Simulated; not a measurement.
## Zr (P6_3/mmc, 2 atoms in the cell): free strain along a against strain, fitted and tested on a withheld row

System: Zr (P6_3/mmc, 2 atoms in the cell), 2 Zr in the cell. From the study “Zr (P6_3/mmc, 2 atoms in the cell): modes against uniaxial strain along c”.

Method: DFT PBEsol, scalar-relativistic, plane waves, PAW; PAW set soft_1. Settings shared by all rows: cutoff 420 eV, 15×15×8 k-mesh. The PAW files were made for PBE; the program adapts parts of them to the functional of the run, but their partial waves stay those of PBE, an approximation that was not tested in this session. Only the zone centre was solved, so an instability at another wavevector cannot show here.

Stress is positive in compression; energies are extrapolated to zero smearing, and E0 is that at rest; the edges not held and the atoms are relaxed in each cell; all runs use 15×15×8 k points and Methfessel-Paxton smearing of 0.2 eV.

Results; the value marked ? is withheld:

| strain (%) | free strain along a (%) |
| --- | --- |
| -4 | 1.381 |
| -3 | 1.026 |
| -2 | 0.682 |
| -1 | 0.342 |
| 0 | 0.000 |
| 1 | -0.345 |
| 2 | -0.698 |
| 3 | ? |
| 4 | -1.429 |

What free strain along a should the row at strain = 3 % hold? Fit a suitable law to the other rows.

**Law.** A free edge answers a strain in proportion at first, so a cubic holds the ratio and its change. In symbols, y = c0 + c1 x + c2 x² + c3 x³, both in %, with free strain along a in %.

**Fit.** Least squares on 8 rows gives c0 = -8.8904e-4, c1 = -0.34256, c2 = -0.0014921 and c3 = -5.3814e-4.

| strain (%) | computed | fit | computed − fit |
| --- | --- | --- | --- |
| -4 | 1.381 | 1.3799 | 0.0011 |
| -3 | 1.026 | 1.0279 | -0.0019 |
| -2 | 0.682 | 0.6826 | -0.0006 |
| -1 | 0.342 | 0.3407 | 0.0013 |
| 0 | 0.000 | -0.0009 | 0.0009 |
| 1 | -0.345 | -0.3455 | 0.0005 |
| 2 | -0.698 | -0.6963 | -0.0017 |
| 4 | -1.429 | -1.4294 | 0.0004 |

At zero strain the ratio is −c1 = 0.343, the Poisson ratio for this pair of directions.

**Prediction.** At strain = 3 % the law predicts -1.0565 %. The computed value is -1.061 %, 0.0045 below the prediction (0.4 % of it). The row lies between fitted rows, so this is an interpolation. The miss is 3.8 times the rms residual of the fit, 0.0012.

Measured cost of this study's runs, whether or not they are used above (PBEsol, Zr, 2 atoms, k-mesh 15×15×8, cutoff 420 eV), all on 4 threads of Arm Neoverse V1, shared host:

| run | runs | wall time |
| --- | --- | --- |
| cell relaxation | 10 | 5.3 to 17 s each |
| DFPT phonons | 9 | 18 to 26 s each |

[Hosts, paths, dates, database ids (printed as entryN), source tags and the programs' standing remarks are cut or masked in the printed files.]
